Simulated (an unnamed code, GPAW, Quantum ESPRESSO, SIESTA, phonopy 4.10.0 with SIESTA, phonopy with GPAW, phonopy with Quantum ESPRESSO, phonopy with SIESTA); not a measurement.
# TiO2 (Rutile): zone-centre modes from displaced atoms, part 3 of 3

Wanted: relaxed cell and Γ modes of TiO2 (Rutile), from more than one program.

Quantum ESPRESSO 7.5; DFT LDA, scalar-relativistic, plane waves, JTH PAW pseudopotentials (first level; the others are named where they enter).

So far, highest optical zone-centre mode (no LO-TO term) (cm⁻¹): step 5 (from forces to phonons, Quantum ESPRESSO LDA (own cell)) 818; step 8 (from forces to phonons, GPAW LDA (own cell)) 816.

## (11) Forces on displaced atoms, SIESTA LDA DZP (own cell)

Level of this step: DFT LDA, numerical atomic orbitals (DZP), PseudoDojo norm-conserving pseudopotentials converted to PSML (SIESTA).

File forces.py:

```python
import os
import numpy as np
from ase.io import read, write
from ase.units import Rydberg
from ase.calculators.siesta import Siesta
from ase.calculators.siesta.parameters import Species
from glob import glob

def calculator(label):
    return Siesta(label='siesta', directory=label, command='mpirun -n 4 siesta < PREFIX.fdf > PREFIX.out', xc='PW92', basis_set='DZP',
                  energy_shift=0.005 * Rydberg, mesh_cutoff=800 * Rydberg, spin='non-polarized', pseudo_path=os.path.abspath('pseudo'), symlink_pseudos=True,
                  species=[Species(symbol=e, basis_set='DZP', pseudopotential=e + '.psml') for e in ['Ti', 'O']],
                  fdf_arguments={'kgrid.MonkhorstPack': ['6 0 0 0.0', '0 6 0 0.0', '0 0 8 0.0'], 'SCF.DM.Tolerance': 1e-6, 'MaxSCFIterations': 200, 'SCF.MustConverge': True,
                                 'ElectronicTemperature': '0.01 eV', 'SCF.Mixer.Weight': 0.2, 'SCF.Mixer.History': 8, 'Diag.ParallelOverK': True,
                                 'Grid.CellSampling': ['0.5 0.5 0.0', '0.5 0.0 0.5', '0.0 0.5 0.5']})

forces = []
for name in sorted(glob('POSCAR-*')):
    atoms = read(name, format='vasp')
    atoms.calc = calculator(name.replace('POSCAR', 'disp'))
    forces.append(atoms.get_forces())
    print(name, 'energy', round(atoms.get_potential_energy(), 6), 'eV  largest force', round(float(abs(forces[-1]).max()), 5), 'eV/A', flush=True)
np.save('forces.npy', np.array(forces))
```

File POSCAR:

```
Ti O 
 1.0000000000000000
     4.5567532999999987    0.0000000000000000    0.0000000000000000
     0.0000000000000000    4.5567532999999987    0.0000000000000000
     0.0000000000000000    0.0000000000000000    2.9302229000000004
 Ti  O  
   2   4
Direct
  0.0000000000000000  0.0000000000000000  0.0000000000000000
  0.5000000000000000  0.5000000000000000  0.5000000000000000
  0.3039056000000001  0.3039056000000001  0.0000000000000000
  0.1960944000000000  0.8039056000000000  0.5000000000000000
  0.6960944000000000  0.6960944000000000  0.0000000000000000
  0.8039056000000000  0.1960944000000000  0.5000000000000000
```

File displace.py:

```python
import phonopy
from phonopy.interface.calculator import read_crystal_structure, write_supercells_with_displacements

cell, info = read_crystal_structure('POSCAR', interface_mode='vasp')
ph = phonopy.Phonopy(cell, supercell_matrix=[1, 1, 1], primitive_matrix='P')
ph.generate_displacements(distance=0.02)
write_supercells_with_displacements('vasp', ph.supercell, ph.supercells_with_displacements)
ph.save('phonopy_disp.yaml')
print(len(ph.supercells_with_displacements), 'displaced supercells of', len(ph.supercell), 'atoms')
```

The run is started by

```
$ python displace.py
$ python forces.py
```

The log of the run:

```text
POSCAR-001 energy -5034.468974 eV  largest force 0.2794 eV/A
POSCAR-002 energy -5034.46918 eV  largest force 0.19874 eV/A
POSCAR-003 energy -5034.469229 eV  largest force 0.19682 eV/A
```

Numbers from this step:

| Property | Result |
| --- | --- |
| net force left over, by displaced cell | 6.60e-4, 2.60e-4, 6.10e-4 eV/Å |

The largest force components lie between 0.20 and 0.28 eV/Å.

## (12) Force constants by phonopy, SIESTA LDA DZP (own cell)

File phonons.py:

```python
import numpy as np
import phonopy

ph = phonopy.load('phonopy_disp.yaml', produce_fc=False, is_nac=False)
f = np.load('forces.npy')
ph.forces = f - f.mean(axis=1, keepdims=True)
ph.produce_force_constants()
ph.symmetrize_force_constants()
ph.run_qpoints([[0, 0, 0]])
print('THz', np.round(ph.qpoints.frequencies[0], 3))
ph.set_irreps([0, 0, 0], degeneracy_tolerance=0.05)
ph.show_irreps()
```

The run is started by

```
$ python phonons.py
```

The log of the run:

```text
THz [-0.    -0.     0.     1.884  1.892  2.484  2.484  3.319 11.234 11.234
 11.453 11.895 13.776 13.776 14.333 14.333 18.493 24.612]

-------------------------------
  Irreducible representations
-------------------------------
q-point: [0. 0. 0.]
Point group: 4/mmm
Point group at q-point: 4/mmm

Original rotation matrices:

     1         2         3         4         5         6
 --------  --------  --------  --------  --------  --------
  1  0  0  -1  0  0   0 -1  0   0  1  0  -1  0  0   1  0  0
  0  1  0   0 -1  0   1  0  0  -1  0  0   0 -1  0   0  1  0
  0  0  1   0  0 -1   0  0  1   0  0 -1   0  0  1   0  0 -1

     7         8         9        10        11        12
 --------  --------  --------  --------  --------  --------
[...]
13        14        15        16
 --------  --------  --------  --------
 -1  0  0   1  0  0   0  1  0   0 -1  0
  0  1  0   0 -1  0   1  0  0  -1  0  0
  0  0 -1   0  0  1   0  0 -1   0  0  1

Transformation matrix:

 1.000  0.000  0.000
 0.000  1.000  0.000
 0.000  0.000  1.000

Rotation matrices after transformation matrix:

[...]
-1  0  0   1  0  0   0  1  0   0 -1  0
  0  1  0   0 -1  0   1  0  0  -1  0  0
  0  0 -1   0  0  1   0  0 -1   0  0  1

Character table:

  1 (  -0.000): Not found. Try adjusting tolerance value in IRREPS.
    ( 3,   0.0) ( 3, 180.0) ( 1,   0.0) ( 1, 180.0) ( 1, 180.0) ( 1,   0.0)
    ( 1,   0.0) ( 1, 180.0) ( 1, 180.0) ( 1,   0.0) ( 1, 180.0) ( 1,   0.0)
    ( 1, 180.0) ( 1,   0.0) ( 1, 180.0) ( 1,   0.0)

  4 (   1.884): Not found. Try adjusting tolerance value in IRREPS.
    ( 2,   0.0) ( 2, 180.0) ( 0,   0.0) ( 0,   0.0) ( 2,   0.0) ( 2, 180.0)
[...]
( 0,   0.0) ( 0,   0.0) ( 2, 180.0) ( 2,   0.0)

  6 (   2.484): Eu
[...]
( 0,   0.0) ( 0,   0.0) ( 0,   0.0) ( 0,   0.0)

  8 (   3.319): B1g
[...]
9 (  11.234): Eu
[...]
11 (  11.453): B1u
[...]
12 (  11.895): A2g
[...]
13 (  13.776): Eg
[...]
15 (  14.333): Eu
[...]
17 (  18.493): A1g
[...]
( 1,   0.0) ( 1,   0.0) ( 1,   0.0) ( 1,   0.0)

 18 (  24.612): B2g
    ( 1,   0.0) ( 1,   0.0) ( 1, 180.0) ( 1, 180.0) ( 1,   0.0) ( 1,   0.0)
    ( 1, 180.0) ( 1, 180.0) ( 1, 180.0) ( 1, 180.0) ( 1,   0.0) ( 1,   0.0)
    ( 1, 180.0) ( 1, 180.0) ( 1,   0.0) ( 1,   0.0)
```

Worked out from the results:

* highest optical zone-centre mode (no LO-TO term): 821.0 cm⁻¹
* lowest optical zone-centre mode: 62.85 cm⁻¹

No LO-TO term; unit eigenvectors of the mass-weighted matrix. The modes at Γ (shares of kinetic energy by element, %):

```csv
mode,frequency (cm⁻¹),Ti %,O %
1,0.0,60,40
2,0.0,60,40
3,0.0,60,40
4,62.9,40,60
5,63.1,99,1
6,82.8,42,58
7,82.8,42,58
8,110.7,0,100
9,374.7,44,56
10,374.7,44,56
11,382.0,1,99
12,396.8,0,100
13,459.5,0,100
14,459.5,0,100
15,478.1,54,46
16,478.1,54,46
17,616.9,0,100
18,821.0,0,100
```

The highest optical mode goes from 818.1 cm⁻¹ in the first level to 821.0 cm⁻¹, in a cell 0.7 % larger.

## (13) The two compared: Quantum ESPRESSO LDA JTH PAW 50 (own cell) and SIESTA LDA DZP (own cell)

Modes are paired by rank here, not by symmetry.

Worked out from the results:

* root-mean-square difference: 30.3 cm⁻¹
* largest difference: 69.95 cm⁻¹

The 12 of 15 modes that differ most. Frequencies side by side:

```csv
q (reciprocal lattice),mode,Quantum ESPRESSO LDA JTH PAW 50 (own cell) (cm⁻¹),SIESTA LDA DZP (own cell) (cm⁻¹)
0 0 0,4,102.1,62.85
0 0 0,5,133.1,63.11
0 0 0,6,135.4,82.84
0 0 0,7,137.3,82.84
0 0 0,8,137.3,110.7
0 0 0,9,382.1,374.7
0 0 0,10,382.1,374.7
0 0 0,11,392.1,382
0 0 0,12,418.5,396.8
0 0 0,15,486.4,478.1
0 0 0,16,486.4,478.1
0 0 0,17,611.1,616.9
```

The largest difference on the solved modes is 70.0 cm⁻¹, 8.6 % of the first level's highest frequency, between 133 and 63 cm⁻¹ as paired by rank.

## (14) All levels side by side

Results are set side by side.

Optical modes at the zone centre, no LO-TO term. Levels:

```csv
level,volume (Å³/atom),highest (cm⁻¹),median (cm⁻¹),lowest optical (cm⁻¹),imaginary modes
Quantum ESPRESSO LDA JTH PAW 50 (own cell),10.07,818.1,392.1,102.1,0
GPAW LDA 650 (own cell),10.11,816.4,390.7,97.3,0
SIESTA LDA DZP (own cell),10.14,821,382,62.9,0
```

The highest mode spans 816.4 to 821.0 cm⁻¹ over the rows.

## (15) Results

* space group after relaxation: P4_2/mnm
* highest and lowest optical mode, Quantum ESPRESSO LDA JTH PAW 50 (own cell): 818 and 102 cm⁻¹
* highest and lowest optical mode, GPAW LDA 650 (own cell): 816 and 97 cm⁻¹
* highest and lowest optical mode, SIESTA LDA DZP (own cell): 821 and 63 cm⁻¹
* highest optical zone-centre mode (no LO-TO term) (first level): 818.1 cm⁻¹

With Quantum ESPRESSO LDA the optical modes of TiO2 (Rutile) at the zone centre run from 102 to 818 cm⁻¹, so it is stable at Γ. Without the LO-TO term the highest polar mode is the transverse one. Each in its own relaxed cell, GPAW LDA 650 misses Quantum ESPRESSO LDA JTH PAW 50 by 0.50 %, and SIESTA LDA DZP, the farthest, misses it by 3.7 % of its highest frequency (root mean square). GPAW LDA 650 (own cell) and SIESTA LDA DZP (own cell) stand 3.2 % apart by the same measure. Where modes are paired by rank, a crossing of modes can hide larger changes than these shares show. No row of the table has an imaginary mode at the zone centre; other wavevectors were not solved. No LO-TO term was added to the displaced-cell results, so polar modes near Γ lack their splitting. These are harmonic frequencies at zero temperature: anharmonic shifts and linewidths and thermal expansion are left out. The unnamed code's run uses PAW files made for PBE under another functional.

[Host names and launcher messages were left out of these logs when they were recorded.]

[Logs are printed without paths, hosts, clocks, repeated set-up lines and the standing remarks that a program may print on its own settings, such as how far it seeks lower states.]

[Hosts, paths, dates, database ids (printed as entryN), source tags and the programs' standing remarks are cut or masked in the printed files.]
